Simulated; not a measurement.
## GaCuSe2 (I-42d): G0W0 under other settings

Aim: change settings of a G0W0 run on GaCuSe2 (I-42d) and see what moves.

Program: an electronic-structure code. Level of theory: G0W0 on PBE, plane waves, PAW; PAW set soft_1. Results are calculated unless marked as measured.

In doubt: one-shot GW on d or f shells is unsure, so the values of those runs are not to be relied on.

## Step 1: Set-up

The structure is tetragonal, space group I-42d (No. 122). The conventional cell has a = 5.619 Å, b = 5.619 Å, c = 11.026 Å, α = 90.00°, β = 90.00°, γ = 90.00°. Nearest to Ga lie 4 Se at 2.42 Å. Nearest to Cu lie 4 Se at 2.42 Å. Nearest to Se lie 2 Ga at 2.42 Å and 2 Cu at 2.42 Å. Farther neighbours and most contacts between anions are not listed.

The cell and positions come from the Crystallography Open Database and are kept as given unless a step says otherwise.

## Step 2: The base run: 4×4×4 mesh, 443 empty bands, screening to 108 eV, PAW set soft_1 files

Now the one-shot GW correction: screening in the RPA, then the self-energy of the levels asked for. This step takes PAW set soft_1 files.

Input file input.yaml:

```yaml
crystal:
  lattice:
    - [-2.80955, 2.80955, 5.513]
    - [2.80955, -2.80955, 5.513]
    - [2.80955, 2.80955, -5.513]
  atoms:
    - { symbol: Ga, position: [0.5, 0.5, 0.0] }
    - { symbol: Ga, position: [0.25, 0.75, 0.5] }
    - { symbol: Cu, position: [0.0, 0.0, 0.0] }
    - { symbol: Cu, position: [0.75, 0.25, 0.5] }
    - { symbol: Se, position: [0.375, 0.37562, 0.50062] }
    - { symbol: Se, position: [0.62438, 0.125, 0.99938] }
    - { symbol: Se, position: [0.875, 0.87438, 0.49938] }
    - { symbol: Se, position: [0.12562, 0.625, 0.00062] }
kpoints:
  mp_grid: { grid: [4, 4, 4] }
hamiltonian:
  xc: pbe
  pseudopotentials: { kind: paw, paw: { folder: soft_1 } }
scf:
  occupations: { method: fixed }
gw:
  n_empty_bands: 443
  ecut_chi: 108
  qp_bands: [v2, c2]
  qp_kpoints: band_edges
  screening: { model: contour_deformation }
```

Launch:

```bash
$ dft run input.yaml --threads 24 --pin off --max-ram 110592MiB --backend cuda --events-out ev --progress --plain --runs-dir out --devices 1 --max-vram 157GiB
```

Numbers of over 12 decimals in the logs are rounded to 6 here.

What it wrote:

```text
GPUs: using 1 of 1 available (devices: 1).
Engine: dft, aarch64-unknown-linux-gnu
Pseudopotentials: kind: paw
Pseudopotential: Ga, paw, valence charge 13, recommended cutoff 420 eV (normal), soft_1/Ga.paw
Pseudopotential: Cu, paw, valence charge 19, recommended cutoff 420 eV (normal), soft_1/Cu.paw
Pseudopotential: Se, paw, valence charge 16, recommended cutoff 420 eV (normal), soft_1/Se.paw
Functional definition: PBE
  parameter kappa = 0.804
  parameter beta = 0.066725
  exchange = pbe_x(kappa = kappa, mu = beta*pi^2/3)
  correlation = pbe_c(beta = beta)
[...]
Crystal: 8 atoms, lattice volume = 174.069 Å³
Basis set: ecut = 420 eV, 3451 PW (Γ)
Bands: 77, of which v1, the nominal top of the filled ones, is band 64 counted from 1 (63 counted from 0)
Symmetry: 8 space group operations
Space group: I-42d (ITA 122), of the structure as read, at distance tolerance 5.6e-5 Å
k-points: 13 of 64 (time reversal used)
Non-local potential: Ga, projectors of the file, l = 0: 2, l = 1: 2, l = 2: 3, l = 3: 1
Non-local potential: Cu, projectors of the file, l = 0: 3, l = 1: 2, l = 2: 3, l = 3: 1
Non-local potential: Se, projectors of the file, l = 0: 2, l = 1: 2, l = 2: 3, l = 3: 1
PAW form: soft (Blöchl's): semilocal exchange-correlation on the pseudo side does not see the compensation charge
PAW one-centre angular grid: Ga, 590 points (default); XC on 64 Gauss nodes
PAW one-centre angular grid: Cu, 590 points (default); XC on 64 Gauss nodes
PAW one-centre angular grid: Se, 590 points (default); XC on 64 Gauss nodes
Initial density: superposition of atomic densities (chi_scale 0.1, normalization cell, long waves kept (reshape's long-wave potential 0.00 eV rms))
Initial wavefunctions: pseudopotential atomic-orbital guess
[...]
Functional: x = pbe(κ = 0.804, μ = 0.219515), c = pbe(β = 0.066725)
SCF iter   1: F=—  HF=-42697.620019 eV  |F-HF|=—  |Δ(HF+E_count)|=         —  Δρ=5.71e-2  dr2=4.13e0  ethr=3.10e-3  ⟨swp⟩=4.5  Hψ=2816  notcnv=0  defer=131
preconditioner: auto → Resta (q_TF=auto, 2.592 Å⁻¹)  ε∞=4.4  [insulator: Δε(μ)=0.558 eV  Ē_g=12.923 eV  n_scr=60 (ndim 8)  ℏωp=23.9 eV  f_vac=0.054  ε∞_Penn≈4.4]
SCF iter   2: F=—  HF=-42696.890323 eV  |F-HF|=—  |Δ(HF+E_count)|=   7.30e-1  Δρ=4.55e-2  dr2=1.93e0  ethr=3.10e-3  ⟨swp⟩=2.5  Hψ=1710  notcnv=0  defer=102
SCF iter   3: F=—  HF=-42696.702987 eV  |F-HF|=—  |Δ(HF+E_count)|=   1.87e-1  Δρ=2.54e-2  dr2=8.62e-1  ethr=1.51e-3  ⟨swp⟩=2.0  Hψ=2022  notcnv=0  defer=136
SCF iter   4: F=—  HF=-42696.493215 eV  |F-HF|=—  |Δ(HF+E_count)|=   2.10e-1  Δρ=7.20e-3  dr2=6.46e-2  ethr=6.73e-4  ⟨swp⟩=2.0  Hψ=1325  notcnv=0  defer=136
SCF iter   5: F=—  HF=-42696.497611 eV  |F-HF|=—  |Δ(HF+E_count)|=   4.40e-3  Δρ=3.60e-3  dr2=1.53e-2  ethr=5.04e-5  ⟨swp⟩=2.1  Hψ=1406  notcnv=0  defer=141
[...]
SCF 1 converged in 11 iterations: F = -42696.497043 eV  dr2 = 7.70e-9
[...]
NSCF: frozen V_eff on 13 k-points
[...]
NSCF: frozen V_eff on 13 k-points
G₀W₀ screening: q 1/13
[... further progress lines ...]
[...]
NSCF: frozen V_eff on 1 k-points
[...]
NSCF: frozen V_eff on 1 k-points
SCF converged after 11 iterations
[...]
k-point 12: bands = ["-103.1370", "-103.1370", "-60.5531", "-60.5531", "-60.5299", "-60.5299", "-60.5298", "-60.5298", "-39.5237", "-39.5237", "-39.5237", "-39.5237", "-39.5216", "-39.5216", "-39.5213", "-39.5213", "-39.4655", "-39.4655", "-39.4654", "-39.4654", "-39.4351", "-39.4351", "-39.4348", "-39.4348", "-39.4232", "-39.4232", "-39.4231", "-39.4231", "-7.0591", "-7.0591", "-7.0003", "-7.0003", "-6.8735", "-6. [...]
--- G₀W₀: contour deformation, 9 samples at zero and on the imaginary axis and 2 off it, 64 q-points, 443 empty bands' worth ---
  eigenvalues of the whole cell's RPA ε∞ on this k-mesh (on a slab, of 1 + 4πα/V) = 45.6917, 45.6917, 136.0885; static W/v taken at q = 0 is 0.015305
  bands read: the sum over 507 bands ends inside a degenerate multiplet in 4 slots, whose members it reads at an even weight; the widest, k=2: bands 507 to 508 (counted from 1) at 1/2 each
  gw.qp_kpoints: band_edges: 8 of 13 stored k-points solved, in 1 pass; an edge of the gap read off the rows below is read off those points alone
    valence top: of the k-points left out ik 8 came nearest to being solved in a further pass, in band 63 (counted from 1, as in the quasiparticle table): it holds the edge there only if its correction is more favourable than any solved in that band by at least 0.516 eV; those differ by 0.032 eV
    conduction bottom: of the k-points left out ik 7 came nearest to being solved in a further pass, in band 66 (counted from 1, as in the quasiparticle table): it holds the edge there only if its correction is more favourable than any solved in that band by at least 1.131 eV; those differ by 0.262 eV
    ik  band        ε_KS         Σx   Σc(E_QP)       V_xc       Z   E_QP_lin       E_QP  E_QP is
     0    63      8.4122   -31.2546     4.5380   -26.4129  0.6674     8.0935     8.1085  root
     0    64      8.5406   -31.6903     4.6385   -26.7508  0.6664     8.2249     8.2396  root
     0    65      8.7722   -11.1930    -3.4597   -14.8921  0.7271     9.0201     9.0116  root
     0    66     10.4455    -9.6136    -3.3170   -12.9033  0.7259    10.4184    10.4182  root
     1    63      7.9141   -33.9367     5.7706   -27.8557  0.6429     7.5873     7.6037  root
     1    64      8.2571   -31.5614     4.7956   -26.4489  0.6627     7.9232     7.9401  root
     1    65     10.2364   -12.5252    -3.4684   -16.2324  0.7114    10.4837    10.4751  root
     1    66     10.7663   -11.7510    -3.5081   -15.4295  0.7127    10.9407    10.9367  root
[...]
12    63      7.6311   -35.1890     6.2444   -28.6278  0.6343     7.2968     7.3143  root
    12    64      7.6311   -35.1890     6.2444   -28.6278  0.6343     7.2968     7.3143  root
    12    65     10.4165   -13.6609    -3.1007   -16.9469  0.7095    10.6065    10.6018  root
    12    66     10.4165   -13.6609    -3.1007   -16.9469  0.7095    10.6065    10.6018  root
```

The job ended after 15 s (1 × NVIDIA GB200 with 24 threads of Arm Neoverse V2, shared host; peak memory 2.4 GiB; 42 s of CPU time).

Numbers from this step:

```
bands summed                                 : 507
RPA ε∞ on this mesh (eigenvalues)            : 45.69, 45.69, 136.1
plane waves in the screening matrix          : 445
q-points in the mesh                         : 64
G0W0 gap on the mesh                         : 0.7720 eV
k of the valence top                         : 0, 0, 0
k of the conduction bottom                   : 0, 0, 0
starting gap on the mesh                     : 0.2316 eV
Z at the valence top                         : 0.6664
Z at the conduction bottom                   : 0.7271
least direct G0W0 gap on the computed points : 0.7720 eV
```

The gap on the mesh goes from 0.23 eV to 0.77 eV, a correction of +0.54 eV. Between the two edge states, bare exchange in place of the xc potential would open the gap by 8.64 eV, and correlation takes back 8.10 eV.

## Step 3: Variant: wider window of levels

Edit input.yaml of step 2 so:

```diff
@@ -22,6 +22,6 @@
 gw:
-  n_empty_bands: 443
-  ecut_chi: 108
-  qp_bands: [v2, c2]
-  qp_kpoints: band_edges
+  n_empty_bands: 395
+  ecut_chi: 100
+  qp_bands: [v6, c4]
+  qp_kpoints: [[0, 0, 0]]
   screening: { model: contour_deformation }
```

What it wrote:

```text
GPUs: using 1 of 1 available (devices: 1).
[...]
device memory: the entry about to start is reckoned to put 11.9 GiB on a device that reports 182.5 GiB free (of which the cap on the GPU budget leaves the run 157.0 GiB)
GPU FFT provider: cuFFT
GPU libraries: cuBLAS 13.8.1, cuFFT 12.4.0, cuSOLVER 12.3.2
GPU matrix products: emulated (plane waves: as basis.precision tells), large ones in fixed point in workspaces of 1.00 GiB
Crystal: 8 atoms, lattice volume = 174.069 Å³
Basis set: ecut = 420 eV, 3451 PW (Γ)
Bands: 77, of which v1, the nominal top of the filled ones, is band 64 counted from 1 (63 counted from 0)
Symmetry: 8 space group operations
[...]
k-points: 13 of 64 (time reversal used)
[...]
GPU buffer pool allocated for 110592 grid points (all kernels)
GPU transforms: local potential and band sums: pruned to the plane-wave sphere, on 45×45×45
[...]
SCF iter   1: F=—  HF=-42697.620019 eV  |F-HF|=—  |Δ(HF+E_count)|=         —  Δρ=5.71e-2  dr2=4.13e0  ethr=3.10e-3  ⟨swp⟩=4.5  Hψ=2816  notcnv=0  defer=131
[...]
SCF iter  11: F=-42696.497043 eV  HF=-42696.497043 eV  |F-HF|=3.17e-9  |Δ(HF+E_count)|=   2.46e-7  Δρ=2.39e-6  dr2=7.70e-9  ethr=7.81e-11  ⟨swp⟩=9.2  Hψ=4028  notcnv=0
SCF 1 converged in 11 iterations: F = -42696.497043 eV  dr2 = 7.70e-9
[...]
NSCF: frozen V_eff on 13 k-points
[...]
G₀W₀ screening: q 1/13
[... further progress lines ...]
[...]
SCF converged after 11 iterations
Free energy (F): -42696.497043 eV
[...]
Internal energy: -42696.497043 eV  (E = F + TS)
E sigma→0 (E₀):  -42696.497043 eV
Fermi energy:    8.540614 eV
[...]
--- Band table (eV; the first three rows and the last of 13) ---
  k-point 0: bands = [... 60 lower, 7.0124, 8.4122, 8.4122, 8.5406, 8.7722, 10.4455, 10.8138, 12.5284, ... 9 higher]
  k-point 1: bands = [... 60 lower, 7.2481, 7.3059, 7.9141, 8.2571, 10.2364, 10.7663, 11.7446, 12.1273, ... 9 higher]
  k-point 2: bands = [... 60 lower, 7.7229, 7.7229, 8.0399, 8.0399, 9.7272, 9.7272, 11.8613, 11.8613, ... 9 higher]
  k-point 12: bands = [... 60 lower, 7.3137, 7.3137, 7.6311, 7.6311, 10.4165, 10.4165, 10.5009, 10.5009, ... 9 higher]
[...]
`?` marks the rows in doubt; gw_qp.tsv's column doubts and the gw_qp event give each row's grounds
[...]
0    59      6.9040   -40.2772     8.0036   -31.9974  0.5937     6.6150     6.6278  root ?
     0    60      6.9040   -40.2772     8.0036   -31.9974  0.5937     6.6150     6.6278  root ?
     0    61      7.0124   -41.8713     8.1397   -33.4671  0.5985     6.7367     6.7479  root ?
     0    62      8.4122   -31.2546     4.5445   -26.4129  0.6676     8.1008     8.1150  root
     0    63      8.4122   -31.2546     4.5445   -26.4129  0.6676     8.1008     8.1150  root
     0    64      8.5406   -31.6903     4.6451   -26.7508  0.6667     8.2323     8.2461  root
     0    65      8.7722   -11.1930    -3.4300   -14.8921  0.7271     9.0523     9.0413  root
     0    66     10.4455    -9.6136    -3.3067   -12.9033  0.7259    10.4286    10.4285  root
     0    67     10.8138   -12.6973    -3.3602   -16.2614  0.7099    11.0241    11.0177  root
     0    68     12.5284    -8.3422    -4.3944   -12.9006  0.7049    12.6957    12.6923  root
```

Run time: 11 s. Hardware: 1 × NVIDIA GB200 with 24 threads; peak memory 2 GiB.

Absolute levels on the run's own zero. QP, by row:

```
k index  band  KS (eV)  Sigma_x (eV)  Sigma_c (eV)  Vxc (eV)       Z  QP linearised (eV)  QP (eV)  source         doubts
      0    59    6.904        -40.28         8.004       -32  0.5937               6.615    6.628    root  z_under_floor
      0    60    6.904        -40.28         8.004       -32  0.5937               6.615    6.628    root  z_under_floor
      0    61    7.012        -41.87          8.14    -33.47  0.5985               6.737    6.748    root  z_under_floor
      0    62    8.412        -31.25         4.545    -26.41  0.6676               8.101    8.115    root               
      0    63    8.412        -31.25         4.545    -26.41  0.6676               8.101    8.115    root               
      0    64    8.541        -31.69         4.645    -26.75  0.6667               8.232    8.246    root               
      0    65    8.772        -11.19         -3.43    -14.89  0.7271               9.052    9.041    root               
      0    66    10.45        -9.614        -3.307     -12.9  0.7259               10.43    10.43    root               
      0    67    10.81         -12.7         -3.36    -16.26  0.7099               11.02    11.02    root               
      0    68    12.53        -8.342        -4.394     -12.9  0.7049                12.7    12.69    root
```

Against the base:

```
              setting        base      variant
          empty bands         443          395
screening cutoff (eV)         108          100
         levels asked    v2 to c2     v6 to c4
         points asked  band edges  [[0, 0, 0]]
```

## Step 4: Results

```json
{"base": "0.77 eV, 15 s", "wider window of levels": "direct gap at the listed points 0.80 eV, 11 s"}
```

What this shows: Wider window of levels: only the listed points were computed; the least direct gap there is 0.80 eV, with empty bands, screening cutoff, levels asked and points asked changed against the base. All runs here use a coarse mesh and modest cutoffs; they test settings and are not final values. The 4×4×4 mesh is coarse for this cell (its supercell is 27 Å along the shortest edge). The RPA ε∞ on it, from the PBE start, is 45.69 and 136.09; such meshes misread the long-range screening, most where the gap is narrow. The RPA ε∞ on this mesh reaches over 25; with a narrow direct gap a coarse mesh can overstate it, and the correction is then too small. A d shell, filled or nearly so, lies near the gap. One-shot GW converges very slowly in bands there, not always from below, and on a semilocal start the gap tends to come out low; starts rich in exact exchange can overshoot instead. The many-body steps are scalar-relativistic: spin-orbit coupling is not in them.

[Paths, hosts, dates, memory and timing lines, banners, echoed tables and standing remarks are left out of the program output.]

[Logs are printed without paths, hosts, clocks, repeated set-up lines and the standing remarks that a program may print on its own settings, such as how far it seeks lower states.]

[Runs of the session that timed out or met a known fault of the program may be left out.]

[Cells called generated may have been cut or substituted from an entry of the Crystallography Open Database or the Materials Project.]

[Hosts, paths, dates, database ids (printed as entryN), source tags and the programs' standing remarks are cut or masked in the printed files.]
